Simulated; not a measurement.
# V_Rb in Rb2PtC2 (P-3m1), charge +1

How does the lattice of Rb2PtC2 (P-3m1) respond to V_Rb at charge +1, and which states lie at the filling edge? The model is a cell of 40 host atoms with 1 Rb taken out.

Calculated with an electronic-structure code; plane-wave PAW DFT, PBEsol; relaxation and single points of a defect supercell at fixed charge in a uniform background.

**1. Starting point**

The cell holds 39 atoms: 15 Rb, 8 Pt and 16 C. Cell: a = 10.682 Å, b = 10.682 Å, c = 10.394 Å, α = 90.0°, β = 90.0°, γ = 120.0°. It derives from Rb2PtC2 (space group P-3m1). Nearest the centre at fractional (0.333, 0.667, 0.363): C33 at 3.13 Å, C13 at 3.13 Å, C23 at 3.13 Å, Pt37 at 3.40 Å, Pt17 at 3.40 Å, Pt27 at 3.40 Å, C34 at 3.57 Å, C14 at 3.57 Å. The cell carries charge +1.

Screening for the image-charge correction: ε∞ = (3.53, 3.53, 15.04), ε0 = (6.22, 6.22, 25.74), computed on the host (DFPT, PBEsol).

The cell's shortest repeat is 10.4 Å.

Spin is on, and the cell's moment is fixed at 2 μB.

**2. Relaxing the atoms, PBEsol**

Each atom starts 0.05 Å or so off its site in a random direction: a symmetric start keeps its symmetry, and would miss off-centre moves and Jahn–Teller distortions. Forces are taken at one point at (¼, ¼, ¼). The cell holds 1 electron fewer than the neutral one, with a uniform background that keeps it neutral on the whole. The moment is locked at 2 μB to get this spin state; other moments, where tried, are runs of their own.

File qp1_M2.relax/input.yaml:

```yaml
crystal:
  lattice:
    - [10.68232646, 6.0e-08, 0.0]
    - [-5.34116328, 9.25116606, 0.0]
    - [0.0, 0.0, 10.39360989]
  atoms:
    - { symbol: Rb, position: [0.16666667, 0.33333333, 0.13749822] }
    - { symbol: Rb, position: [0.33333333, 0.16666667, 0.36250178] }
    - { symbol: Pt, position: [0.0, 0.0, 0.0] }
    - { symbol: C, position: [0.0, 0.0, 0.3112807] }
    - { symbol: C, position: [0.0, 0.0, 0.1887193] }
    - { symbol: Rb, position: [0.16666667, 0.33333333, 0.63749822] }
    - { symbol: Rb, position: [0.33333333, 0.16666667, 0.86250178] }
    - { symbol: Pt, position: [0.0, 0.0, 0.5] }
    - { symbol: C, position: [0.0, 0.0, 0.8112807] }
    - { symbol: C, position: [0.0, 0.0, 0.6887193] }
    - { symbol: Rb, position: [0.16666667, 0.83333333, 0.13749822] }
    - { symbol: Pt, position: [0.0, 0.5, 0.0] }
    - { symbol: C, position: [0.0, 0.5, 0.3112807] }
    - { symbol: C, position: [0.0, 0.5, 0.1887193] }
    - { symbol: Rb, position: [0.16666667, 0.83333333, 0.63749822] }
    - { symbol: Rb, position: [0.33333333, 0.66666667, 0.86250178] }
    - { symbol: Pt, position: [0.0, 0.5, 0.5] }
    - { symbol: C, position: [0.0, 0.5, 0.8112807] }
    - { symbol: C, position: [0.0, 0.5, 0.6887193] }
    - { symbol: Rb, position: [0.66666667, 0.33333333, 0.13749822] }
    - { symbol: Rb, position: [0.83333333, 0.16666667, 0.36250178] }
    - { symbol: Pt, position: [0.5, 0.0, 0.0] }
    - { symbol: C, position: [0.5, 0.0, 0.3112807] }
    - { symbol: C, position: [0.5, 0.0, 0.1887193] }
    - { symbol: Rb, position: [0.66666667, 0.33333333, 0.63749822] }
    - { symbol: Rb, position: [0.83333333, 0.16666667, 0.86250178] }
    - { symbol: Pt, position: [0.5, 0.0, 0.5] }
    - { symbol: C, position: [0.5, 0.0, 0.8112807] }
    - { symbol: C, position: [0.5, 0.0, 0.6887193] }
    - { symbol: Rb, position: [0.66666667, 0.83333333, 0.13749822] }
    - { symbol: Rb, position: [0.83333333, 0.66666667, 0.36250178] }
    - { symbol: Pt, position: [0.5, 0.5, 0.0] }
    - { symbol: C, position: [0.5, 0.5, 0.3112807] }
    - { symbol: C, position: [0.5, 0.5, 0.1887193] }
    - { symbol: Rb, position: [0.66666667, 0.83333333, 0.63749822] }
    - { symbol: Rb, position: [0.83333333, 0.66666667, 0.86250178] }
    - { symbol: Pt, position: [0.5, 0.5, 0.5] }
    - { symbol: C, position: [0.5, 0.5, 0.8112807] }
    - { symbol: C, position: [0.5, 0.5, 0.6887193] }
  host:
    repeats: [2, 2, 2]
    atoms:
      - { symbol: Rb, position: [0.33333333, 0.66666667, 0.27499644] }
      - { symbol: Rb, position: [0.66666667, 0.33333333, 0.72500356] }
      - { symbol: Pt, position: [0.0, 0.0, 0.0] }
      - { symbol: C, position: [0.0, 0.0, 0.6225614] }
      - { symbol: C, position: [0.0, 0.0, 0.3774386] }
total_charge: 1
basis:
  ecutwfc: 420
  xc_grid: 2
hamiltonian:
  xc: pbesol
kpoints:
  mp_grid: { grid: [1, 1, 1], shift: [0.25, 0.25, 0.25] }
magnetization:
  spin_polarized: true
  initial_magnetization: 2
  spin_locking: { lock_magnetization: hard }
scf:
  occupations: { method: fixed }
  max_iter: 60
output:
  forces: true
  charged_corrections:
    epsilon: [3.53, 3.53, 15.04]
    static_epsilon: [6.22, 6.22, 25.74]
    defect_position: [0.333333, 0.666667, 0.35955]
relax:
  f_tol: 0.02
  max_steps: 80
  random_displacement: { amplitude: 0.05, seed: 1312 }
checkpoint:
  write: "../qp1_M2.relax.run"
  compress: false
  write_wavefunctions: true
  write_every: 100000
```

Command:

```sh
> dft run input.yaml --threads 4 --pin off --max-ram 6594MiB --backend cpu --events-out ev --progress --plain --runs-dir out
```

Numbers of over 12 decimals in the logs are rounded to 6 here.

What it wrote:

```text
[... repeated set-up lines and file paths are left out, and long positions are rounded to six places ...]
Engine: dft, aarch64-unknown-linux-gnu
Pseudopotentials: kind: paw
Pseudopotential: Rb, paw, valence charge 9, recommended cutoff 420 eV (normal), Rb.paw
Pseudopotential: Pt, paw, valence charge 18, recommended cutoff 420 eV (normal), Pt.paw
Pseudopotential: C, paw, valence charge 4, recommended cutoff 420 eV (normal), C.paw
Functional definition: PBEsol
  exchange = pbesol_x
  correlation = pbesol_c
Crystal: 39 atoms, lattice volume = 1027.138 Å³
Basis set: ecut = 420 eV, 20021 PW (Γ), exchange–correlation on 144×144×144 points (8 copies of the dense FFT grid, shifted against one another)
Bands: 211, of which v1, the nominal top of the filled ones, is band 171 counted from 1 (170 counted from 0)
Symmetry: 1 space group operations
k-points: 1
Non-local potential: Rb, projectors of the file, l = 0: 3, l = 1: 2, l = 2: 2
Non-local potential: Pt, projectors of the file, l = 0: 3, l = 1: 2, l = 2: 2, l = 3: 1
Non-local potential: C, projectors of the file, l = 0: 2, l = 1: 2, l = 2: 1
PAW form: soft (Blöchl's): semilocal exchange-correlation on the pseudo side does not see the compensation charge
PAW frozen core: Rb, regenerated for the run's functional, and the local potential with it (the file was generated under x = pbe(κ = 0.804, μ = 0.219515), c = pbe(β = 0.066725))
PAW frozen core: Pt, regenerated for the run's functional, and the local potential with it (the file was generated under x = pbe(κ = 0.804, μ = 0.219515), c = pbe(β = 0.066725))
PAW frozen core: C, regenerated for the run's functional, and the local potential with it (the file was generated under x = pbe(κ = 0.804, μ = 0.219515), c = pbe(β = 0.066725))
PAW one-centre angular grid: Rb, 110 points (default); XC on 64 Gauss nodes
PAW one-centre angular grid: Pt, 590 points (default); XC on 64 Gauss nodes
PAW one-centre angular grid: C, 110 points (default); XC on 64 Gauss nodes
Initial density: superposition of atomic densities (chi_scale 0.1, normalization cell, long waves kept (reshape's long-wave potential 0.10 eV rms))
Starting moments: Σ|m| = 2 μB on 39 of 39 sites
Initial wavefunctions: pseudopotential atomic-orbital guess
Functional: x = pbesol(κ = 0.804, μ = 0.123457), c = pbesol(β = 0.046)
SCF iter   1: F=—  HF=-151316.753635 eV  |F-HF|=—  |Δ(HF+E_count)|=         —  Δρ=6.62e-2 (↑6.06e-2 ↓6.62e-2)  dr2=3.01e2  dr2_m=4.39e-1  M=2.000 μB ∫|m|=2.082 μB  β_m=0.30  ethr=3.10e-3  ⟨swp⟩=5.0  Hψ=1386  notcnv=0  defer=70
preconditioner: auto → Resta (q_TF=auto, 2.271 Å⁻¹)  ε∞=4.0  [insulator: Δε(μ)=0.103 eV  Ē_g=10.448 eV  n_scr=210 (ndim 8)  ℏωp=18.2 eV  f_vac=0.030  ε∞_Penn≈4.0]
spin=Collinear: Resta preconditioning applied to the charge; magnetization (m = ρ↑ − ρ↓) channel mixes plain (no charge-response kernel on spin).
SCF iter   2: F=—  HF=-151278.500760 eV  |F-HF|=—  |Δ(HF+E_count)|=    3.83e1  Δρ=2.40e-2 (↑1.88e-2 ↓2.40e-2)  dr2=2.13e1  dr2_m=3.63e-1  M=2.000 μB ∫|m|=2.077 μB  β_m=0.30  ethr=3.10e-3  ⟨swp⟩=3.0  Hψ=958  notcnv=0  defer=76
SCF iter   3: F=—  HF=-151276.365605 eV  |F-HF|=—  |Δ(HF+E_count)|=    2.14e0  Δρ=1.77e-2 (↑1.29e-2 ↓1.77e-2)  dr2=1.02e1  dr2_m=2.82e-1  M=2.000 μB ∫|m|=2.094 μB  β_m=0.37  ethr=3.10e-3  ⟨swp⟩=2.5  Hψ=543  notcnv=0  defer=75
SCF iter   4: F=—  HF=-151275.494252 eV  |F-HF|=—  |Δ(HF+E_count)|=   8.71e-1  Δρ=1.56e-2 (↑8.45e-3 ↓1.56e-2)  dr2=8.96e0  dr2_m=3.71e-1  M=2.000 μB ∫|m|=2.126 μB  β_m=0.44  ethr=3.00e-3  ⟨swp⟩=2.0  Hψ=540  notcnv=0  defer=75
SCF iter   5: F=—  HF=-151276.040827 eV  |F-HF|=—  |Δ(HF+E_count)|=   5.47e-1  Δρ=1.63e-2 (↑5.95e-3 ↓1.63e-2)  dr2=1.19e1  dr2_m=4.06e-1  M=2.000 μB ∫|m|=2.173 μB  β_m=0.37  ethr=2.62e-3  ⟨swp⟩=3.0  Hψ=726  notcnv=0  defer=75
SCF iter   6: F=—  HF=-151275.022242 eV  |F-HF|=—  |Δ(HF+E_count)|=    1.02e0  Δρ=1.31e-2 (↑2.42e-3 ↓1.31e-2)  dr2=7.34e0  dr2_m=3.68e-1  M=2.000 μB ∫|m|=2.185 μB  β_m=0.41  ethr=2.62e-3  ⟨swp⟩=2.0  Hψ=451  notcnv=0  defer=73
SCF iter   7: F=—  HF=-151274.857385 eV  |F-HF|=—  |Δ(HF+E_count)|=   1.65e-1  Δρ=9.42e-3 (↑1.95e-3 ↓9.42e-3)  dr2=2.58e0  dr2_m=1.91e-1  M=2.000 μB ∫|m|=2.164 μB  β_m=0.43  ethr=2.15e-3  ⟨swp⟩=1.5  Hψ=409  notcnv=0  defer=71
SCF iter   8: F=—  HF=-151274.771887 eV  |F-HF|=—  |Δ(HF+E_count)|=   8.55e-2  Δρ=1.09e-2 (↑1.22e-3 ↓1.09e-2)  dr2=5.20e0  dr2_m=2.74e-1  M=2.000 μB ∫|m|=2.191 μB  β_m=0.43  ethr=7.53e-4  ⟨swp⟩=1.0  Hψ=406  notcnv=0  defer=76
SCF iter   9: F=—  HF=-151274.996599 eV  |F-HF|=—  |Δ(HF+E_count)|=   2.25e-1  Δρ=1.28e-2 (↑1.00e-3 ↓1.28e-2)  dr2=6.80e0  dr2_m=3.66e-1  M=2.000 μB ∫|m|=2.222 μB  β_m=0.54  ethr=7.53e-4  ⟨swp⟩=2.0  Hψ=411  notcnv=0  defer=76
SCF iter  10: F=—  HF=-151274.875950 eV  |F-HF|=—  |Δ(HF+E_count)|=   1.21e-1  Δρ=1.10e-2 (↑7.52e-4 ↓1.10e-2)  dr2=5.36e0  dr2_m=2.93e-1  M=2.000 μB ∫|m|=2.205 μB  β_m=0.54  ethr=7.53e-4  ⟨swp⟩=1.0  Hψ=406  notcnv=0  defer=76
SCF iter  11: F=—  HF=-151274.750009 eV  |F-HF|=—  |Δ(HF+E_count)|=   1.26e-1  Δρ=5.82e-3 (↑5.42e-4 ↓5.82e-3)  dr2=5.93e-1  dr2_m=8.01e-2  M=2.000 μB ∫|m|=2.129 μB  β_m=0.49  ethr=7.53e-4  ⟨swp⟩=1.0  Hψ=406  notcnv=0  defer=73
SCF iter  12: F=—  HF=-151274.750314 eV  |F-HF|=—  |Δ(HF+E_count)|=   3.05e-4  Δρ=5.10e-3 (↑3.23e-4 ↓5.10e-3)  dr2=5.93e-1  dr2_m=6.16e-2  M=2.000 μB ∫|m|=2.128 μB  β_m=0.56  ethr=1.73e-4  ⟨swp⟩=1.0  Hψ=406  notcnv=0  defer=75
SCF iter  13: F=—  HF=-151274.769691 eV  |F-HF|=—  |Δ(HF+E_count)|=   1.94e-2  Δρ=6.21e-3 (↑2.20e-4 ↓6.21e-3)  dr2=1.04e0  dr2_m=9.04e-2  M=2.000 μB ∫|m|=2.156 μB  β_m=0.41  ethr=1.73e-4  ⟨swp⟩=1.5  Hψ=354  notcnv=0  defer=76
SCF iter  14: F=—  HF=-151274.764275 eV  |F-HF|=—  |Δ(HF+E_count)|=   5.42e-3  Δρ=5.66e-3 (↑1.80e-4 ↓5.66e-3)  dr2=1.07e0  dr2_m=7.54e-2  M=2.000 μB ∫|m|=2.144 μB  β_m=0.70  ethr=1.73e-4  ⟨swp⟩=1.0  Hψ=352  notcnv=0  defer=76
SCF iter  15: F=—  HF=-151274.762355 eV  |F-HF|=—  |Δ(HF+E_count)|=   1.92e-3  Δρ=4.20e-3 (↑2.58e-4 ↓4.20e-3)  dr2=6.39e-1  dr2_m=4.05e-2  M=2.000 μB ∫|m|=2.140 μB  β_m=0.51  ethr=1.73e-4  ⟨swp⟩=1.5  Hψ=407  notcnv=0  defer=71
SCF iter  16: F=—  HF=-151274.750355 eV  |F-HF|=—  |Δ(HF+E_count)|=   1.20e-2  Δρ=2.95e-3 (↑1.12e-4 ↓2.95e-3)  dr2=1.81e-1  dr2_m=2.03e-2  M=2.000 μB ∫|m|=2.124 μB  β_m=0.50  ethr=1.73e-4  ⟨swp⟩=1.0  Hψ=406  notcnv=0  defer=73
SCF iter  17: F=—  HF=-151274.748052 eV  |F-HF|=—  |Δ(HF+E_count)|=   2.30e-3  Δρ=1.35e-3 (↑1.30e-4 ↓1.35e-3)  dr2=5.59e-2  dr2_m=4.26e-3  M=2.000 μB ∫|m|=2.119 μB  β_m=0.56  ethr=5.29e-5  ⟨swp⟩=2.0  Hψ=355  notcnv=0  defer=72
[...]
NSCF: frozen V_eff on 1 k-points
the band table was solved once a step of the walk had ended and its energy, with any forces and stress, was formed, with the checks that follow a solve (1969 applications of the Hamiltonian). They found nothing against the state; [...]
SCF converged after 22 iterations
Stability checked in part: among states of this total moment the steps that led to this state did not find it unstable. No probe was made; neither looks for a lower state of another moment (fixed_total_moment; see scf.lower_state_search)
Magnetization: 2.0000 μB (172.0000 up, 170.0000 down)
Absolute magnetization: 2.0799 μB (∫|ρ↑−ρ↓|, with the PAW one-centre terms)
Spin contamination: 0.0019 ħ² per cell (⟨S²⟩ above its minimum at these occupations)
Per-site moments (μB) at R_I (Å): [(0.00129462, 1.253329), (0.000706694, 1.275565), (0.086203, 0.804659), [... 36 left out ...]
Free energy (F): -151276.231531 eV
Harris-Foulkes:  -151276.231531 eV  (|F-HF|=6.40e-10)
Internal energy: -151276.231531 eV  (E = F + TS)
E sigma→0 (E₀):  -151276.231531 eV
Fermi energy:    5.297167 (↑ 5.230138, ↓ 5.297167) eV
--- Per-component energies (eV) ---
  E_band       = -4492.817610
  E_kinetic    = 9386.331709
  E_local      = -36973.755582  (includes V_loc(G=0)·N_el)
  E_nonlocal   = 4683.108058
  E_hartree    = 13404.487494
  E_xc         = -4763.946568
  E_vxc        = -5383.719886  (∫ρ·V_xc dr)
  E_paw        = -114593.197522  (= ΣΔE_a)
  E_vpaw       = -3013.758699  (= ΣTr[D̂ρ^β])
  E_aug_tail   = 0.001729  (compensation charges beyond the density's cutoff)
  E_ewald      = -22423.749367
  E_core_change = 4.488519  (= ΣΔE_core)
  E_smearing   = -0.000000  (= −TS)
  E_closure    = 0.000000  (closes the sum)
  E_deformation_potential = 12.337766  (in the stress; not in F)
  Σ components = -151276.231531   (vs F -151276.231531, Δ=0.00e0)
--- Forces (eV/Å), atoms counted from 1 ---
  atom   1  Rb    -0.00030265     0.00052280    -0.00010503
  atom   2  Rb    -0.00066567    -0.00063123     0.00000892
  atom   3  Pt     0.00067906     0.00017039    -0.00239297
  atom   4  C     -0.00574799     0.00270195    -0.00517945
  atom   5  C     -0.00167776     0.00012701     0.00715155
  atom   6  Rb    -0.00096735     0.00004271    -0.00026335
  atom   7  Rb     0.00034705     0.00056896    -0.00044248
  atom   8  Pt     0.00036644    -0.00039659     0.00328876
  atom   9  C      0.00173901    -0.00319166     0.00179963
  atom  10  C      0.00237879     0.00085244    -0.00221430
  atom  11  Rb     0.00180387    -0.00050356    -0.00074600
  atom  12  Pt     0.00119118    -0.00005243    -0.00154258
  atom  13  C     -0.00140930     0.00258437    -0.00351422
  atom  14  C     -0.00164751     0.00122502    -0.00047872
  atom  15  Rb    -0.00006453    -0.00010813    -0.00071527
  atom  16  Rb    -0.00024743     0.00008945     0.00141531
  atom  17  Pt     0.00034866    -0.00018129     0.00227312
  atom  18  C      0.00272396    -0.00383446     0.00217431
  atom  19  C      0.00347857     0.00172496    -0.00330127
  atom  20  Rb    -0.00019775    -0.00006653     0.00013714
  atom  21  Rb     0.00302950    -0.00083416     0.00023743
  atom  22  Pt     0.00167936     0.00035761    -0.00042606
  atom  23  C     -0.00389816    -0.00120489    -0.00529251
  atom  24  C     -0.00392829    -0.00147695     0.00259725
  atom  25  Rb    -0.00047603    -0.00014173     0.00314322
  atom  26  Rb    -0.00073164     0.00065183     0.00032538
  atom  27  Pt     0.00061363     0.00019500     0.00060775
  atom  28  C      0.00145804    -0.00118841    -0.00074377
  atom  29  C      0.00405639    -0.00201375     0.00050931
  atom  30  Rb    -0.00058591     0.00016417     0.00023809
  atom  31  Rb     0.00071733     0.00147068     0.00018886
  atom  32  Pt    -0.00147660     0.00051096    -0.00046777
  atom  33  C     -0.00612305     0.00395533    -0.00798827
  atom  34  C      0.00188160    -0.00235967     0.00828896
  atom  35  Rb    -0.00005956     0.00004385    -0.00045105
  atom  36  Rb    -0.00055662    -0.00042026    -0.00126433
  atom  37  Pt     0.00040876     0.00003786     0.00116790
  atom  38  C      0.00434129    -0.00220367    -0.00171653
  atom  39  C     -0.00248085     0.00281882     0.00369429
  max |Σ_I F_I| component: 6.80e-6 eV/Å
--- Charged-cell corrections in eV (Makov–Payne, q = +1.000 e, ε = [6.220, 6.220, 25.740]) ---
  F (periodic)     = -151276.231531  (uncorrected; the corrections below are reported, never added to it)
  E_corr1          = +0.171826  (monopole, q²α_M/2ε̄L, of the cell on which ε is isotropic)
  F Makov-Payne    = -151276.059706  (F + E_corr1; no measured alignment; for a localised charge, not one spread in a band: unchecked)
  no potential alignment in this run, which stands beside a crystal: run the host's input off dft write-host-input, and read the two finished runs by dft place-levels (neither reads a slab, a wire or a sheet, whose cell leaves a vacuum)
--- Band table (eV) ---
  k-point 0 ↑: bands = ["-91.7261", "-91.7255", "-91.7237", "-91.7234", [... 203 left out ...] "11.1164", "11.1378", "11.1720", "11.1907"]
  k-point 0 ↓: bands = ["-91.6631", "-91.6575", "-91.6561", "-91.6551", [... 203 left out ...] "11.1456", "11.1665", "11.2007", "11.2135"]
--- Relaxed structure (7 steps of the walk, 7 accepted, 0 SCFs on fresh bases) ---
  F+E_penalty+E_count = -151276.23153123 eV   max|allowed force component| = 8.289e-3 eV/Å
  atoms:
    - { symbol: Rb, position: [0.176919, 0.353848, 0.163087] }
    - { symbol: Rb, position: [0.332058, 0.165037, 0.360940] }
    - { symbol: Pt, position: [-0.000592, -0.000600, 0.019296] }
    - { symbol: C, position: [-0.000427, -0.000911, 0.330342] }
    - { symbol: C, position: [-0.000401, -0.000669, 0.206978] }
    - { symbol: Rb, position: [0.171619, 0.344028, 0.621978] }
    - { symbol: Rb, position: [0.325283, 0.161778, 0.864598] }
    - { symbol: Pt, position: [-0.000729, -0.000959, 0.518459] }
    - { symbol: C, position: [-0.000645, -0.000517, 0.830511] }
    - { symbol: C, position: [-0.000843, -0.000646, 0.707182] }
    - { symbol: Rb, position: [0.176783, 0.821613, 0.164420] }
    - { symbol: Pt, position: [-0.004282, 0.497184, -0.007592] }
    - { symbol: C, position: [-0.007851, 0.495409, 0.303819] }
    - { symbol: C, position: [-0.009069, 0.494660, 0.180644] }
    - { symbol: Rb, position: [0.171839, 0.827229, 0.623525] }
    - { symbol: Rb, position: [0.332768, 0.665647, 0.867119] }
    - { symbol: Pt, position: [-0.005832, 0.496590, 0.491852] }
    - { symbol: C, position: [-0.001689, 0.498789, 0.803813] }
    - { symbol: C, position: [-0.003127, 0.498106, 0.680508] }
    - { symbol: Rb, position: [0.666060, 0.332200, 0.133298] }
    - { symbol: Rb, position: [0.832975, 0.165455, 0.360343] }
    - { symbol: Pt, position: [0.500867, 0.002578, -0.007434] }
    - { symbol: C, position: [0.503127, 0.006176, 0.303959] }
    - { symbol: C, position: [0.503504, 0.007059, 0.180761] }
    - { symbol: Rb, position: [0.666601, 0.332436, 0.638631] }
    - { symbol: Rb, position: [0.836025, 0.161848, 0.864202] }
    - { symbol: Pt, position: [0.502365, 0.005132, 0.491948] }
    - { symbol: C, position: [0.499714, 0.000197, 0.803924] }
    - { symbol: C, position: [0.500645, 0.001954, 0.680644] }
    - { symbol: Rb, position: [0.645278, 0.822220, 0.163035] }
    - { symbol: Rb, position: [0.833208, 0.666332, 0.361417] }
    - { symbol: Pt, position: [0.501355, 0.497524, -0.006110] }
    - { symbol: C, position: [0.503516, 0.495218, 0.305297] }
    - { symbol: C, position: [0.503898, 0.495131, 0.182104] }
    - { symbol: Rb, position: [0.654103, 0.826720, 0.621968] }
    - { symbol: Rb, position: [0.836685, 0.673422, 0.865453] }
    - { symbol: Pt, position: [0.502500, 0.495714, 0.493332] }
    - { symbol: C, position: [0.499915, 0.498393, 0.805264] }
    - { symbol: C, position: [0.500604, 0.497315, 0.681969] }
```

Run time: 4.6 min. Hardware: 4 threads of Arm Neoverse V2, shared host; peak memory 2.4 GiB; 18 min of CPU time.

Step by step:

| step | energy less that of the first step (eV) | largest force component (eV/Å) |
| --- | --- | --- |
| 1 | 0.0000 | 8.8129 |
| 2 | -1.3328 | 1.7751 |
| 3 | -1.4722 | 0.0925 |
| 4 | -1.4759 | 0.0759 |
| 5 | -1.4806 | 0.0311 |
| 6 | -1.4826 | 0.0091 |
| 7 | -1.4830 | 0.0083 |

The atoms that moved most (Å, from the sites as typed, ahead of the random displacement, the mean shift of all atoms taken out):

| atom | dx | dy | dz | length |
| --- | --- | --- | --- | --- |
| Rb11 | 0.172 | -0.100 | 0.275 | 0.339 |
| Rb1 | 0.001 | 0.198 | 0.261 | 0.328 |
| Rb30 | -0.168 | -0.095 | 0.261 | 0.324 |
| Rb35 | -0.098 | -0.053 | -0.166 | 0.200 |
| Rb6 | -0.003 | 0.107 | -0.166 | 0.198 |
| Pt3 | -0.002 | 0.003 | 0.196 | 0.196 |
| C9 | -0.003 | 0.003 | 0.195 | 0.195 |
| C4 | 0.002 | 0.000 | 0.193 | 0.193 |

Final coordinates:

```xyz
39
Lattice="10.6823 0.0000 0.0000 -5.3412 9.2512 0.0000 0.0000 0.0000 10.3936" Properties=species:S:1:pos:R:3 pbc="T T T"
Rb   -0.0001    3.2735    1.6951
Rb    2.6657    1.5268    3.7515
Pt   -0.0031   -0.0056    0.2006
C     0.0003   -0.0084    3.4334
C    -0.0007   -0.0062    2.1512
Rb   -0.0042    3.1827    6.4646
Rb    2.6107    1.4966    8.9863
Pt   -0.0027   -0.0089    5.3887
C    -0.0041   -0.0048    8.6320
C    -0.0056   -0.0060    7.3502
Rb   -2.4999    7.6009    1.7089
Pt   -2.7013    4.5995   -0.0789
C    -2.7299    4.5831    3.1578
C    -2.7389    4.5762    1.8775
Rb   -2.5827    7.6528    6.4807
Rb   -0.0006    6.1580    9.0125
Pt   -2.7147    4.5940    5.1121
C    -2.6822    4.6144    8.3545
C    -2.6939    4.6081    7.0729
Rb    5.3407    3.0732    1.3854
Rb    8.0144    1.5306    3.7453
Pt    5.3367    0.0238   -0.0773
C     5.3416    0.0571    3.1592
C     5.3409    0.0653    1.8788
Rb    5.3453    3.0754    6.6377
Rb    8.0662    1.4973    8.9822
Pt    5.3390    0.0475    5.1131
C     5.3371    0.0018    8.3557
C     5.3376    0.0181    7.0743
Rb    2.5015    7.6065    1.6945
Rb    5.3416    6.1643    3.7564
Pt    2.6983    4.6027   -0.0635
C     2.7337    4.5813    3.1731
C     2.7382    4.5805    1.8927
Rb    2.5717    7.6481    6.4645
Rb    5.3409    6.2299    8.9952
Pt    2.7202    4.5859    5.1275
C     2.6783    4.6107    8.3696
C     2.6914    4.6007    7.0881
```

The largest force component ends at 0.0083 eV/Å, within the tolerance of 0.02 eV/Å. The energy fell by 1.48 eV, counted from the randomly displaced start.

The atoms nearest to the centre after the run:

| atom | distance (Å) |
| --- | --- |
| C23 | 3.199 |
| C13 | 3.215 |
| C33 | 3.216 |
| Pt27 | 3.408 |
| Pt17 | 3.414 |
| Pt37 | 3.428 |
| Rb11 | 3.542 |
| Rb30 | 3.553 |
| Rb1 | 3.560 |

(Continued in part 2 of 2.)

[Logs are printed without paths, hosts, clocks, repeated set-up lines and the standing remarks that a program may print on its own settings, such as how far it seeks lower states.]

[Hosts, paths, dates, database ids (printed as entryN), source tags and the programs' standing remarks are cut or masked in the printed files.]

[A defect's name tells the site on which it was built; relaxed atoms can leave that site.]

[For some hosts the program warned that the k-mesh of the response run may be too coarse for force constants and the static dielectric constant; such warnings are not shown here.]
